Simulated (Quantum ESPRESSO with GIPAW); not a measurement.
# AlAs: how strain moves the 75As line

GIPAW runs (PBEsol, plane-wave PAW from pslibrary 1.0.0 recipes, cutoffs 55 and 330 Ry, one 11×11×11 mesh for all shielding runs; Quantum ESPRESSO with GIPAW, a patched development version; no spin-orbit coupling, no macroscopic shape term) on AlAs, space group F-43m before straining. The cell below is strained along the z axis of the cell given, with the other two held, and the atoms were let relax in pw.x at each strain but kept their fractional coordinates.

```
CELL_PARAMETERS angstrom
0.00000 2.83040 2.83040
2.83040 0.00000 2.83040
2.83040 2.83040 0.00000
ATOMIC_POSITIONS crystal
As 0.25000 0.25000 0.25000
Al 0.00000 0.00000 0.00000
```

The cell is an entry of the Crystallography Open Database.

The bonds are those of As (atom 1; AsAl4). One row is withheld.

```csv
strain (%),mean bond (Å),σ_iso As (ppm),σ_iso Al (ppm),span As (ppm)
-1.5,2.4390,1525.67,393.41,35.4
-1.125,2.4420,?,?,?
-0.75,2.4451,1513.53,392.74,17.6
0,2.4512,1500.65,392.05,0.0
+0.375,2.4543,1493.90,391.69,8.7
+0.75,2.4573,1486.97,391.33,17.4
+1.5,2.4635,1472.45,390.60,34.6
```

**Task.** Fit σ_iso of As against strain, judge whether a straight line is enough, and predict the withheld row at -1.125 %.

1. With n = 6: Σx = 0.375, Σy = 8993.17, Σx² = 5.7656, Σxy = 460.463.

2. Slope b = (nΣxy − ΣxΣy)/(nΣx² − (Σx)²) = -17.70 ppm per %, intercept a = (Σy − bΣx)/n = 1499.97 ppm.

3. Residuals (run less line), in the order of the table: -0.84, +0.29, +0.68, +0.57, +0.27, -0.97 ppm. They bend in one sense; the largest is 1.8 % of the range of σ, so a line serves for most purposes and a parabola takes up the rest: σ = 1500.65 − 17.733 x − 0.706 x², with residuals of 0.02 ppm or less.

4. At -1.125 % (inside the fitted range) the line gives 1519.88 ppm and the parabola 1519.70 ppm.

5. The run gives:

```csv
strain (%),mean bond (Å),σ_iso As (ppm),σ_iso Al (ppm),span As (ppm)
-1.125,2.4420,1519.69,393.08,26.5
```

Prediction less run: the line misses by +0.19 ppm, the parabola by +0.01 ppm. By the parabola, a strain of +1 % changes σ of As by -18.44 ppm and one of −1 % by +17.03 ppm; the mean slope is -17.70 ppm per %, or 22 ppm for 0.01 Å of mean bond length. The shift moves the opposite way, scaled by the slope of a reference line. Over the table σ of Al goes from 393.41 to 390.60 ppm. Zero strain is the database's lattice, not this functional's rest cell, and neither cutoff nor mesh was tested for the slopes. The omitted shape term, common to all sites, changes with strain too. This build of gipaw.x prints that it is not audited and that its numbers are no references by themselves. 75As is quadrupolar, so a real line also moves with the field gradient, which is not computed here.

Measured cost of this study's runs, whether or not they are used above (PBEsol, AlAs, 2 atoms, k-mesh 11×11×11, cutoff 55 Ry), all on 4 MPI ranks of Intel Xeon Platinum 8375C at 2.90GHz (Ice Lake), shared host:

| program | run | runs | wall time |
| --- | --- | --- | --- |
| Quantum ESPRESSO's pw.x | SCF | 7 | 9.1 to 15 s each |
| Quantum ESPRESSO's gipaw.x | NMR shieldings | 7 | 87 s to 3.5 min each |

Each time is that of one step. Some steps read the files of earlier runs, which need not all be listed here.

[Banner, clock, file and message-heading lines were taken out of the pw.x and gipaw.x logs.]

[Logs are printed without paths, hosts, clocks, repeated set-up lines and the standing remarks that a program may print on its own settings, such as how far it seeks lower states.]

[Hosts, paths, dates, database ids (printed as entryN), source tags and the programs' standing remarks are cut or masked in the printed files.]

[This study's Quantum ESPRESSO runs used a patched development version (8.0dev).]
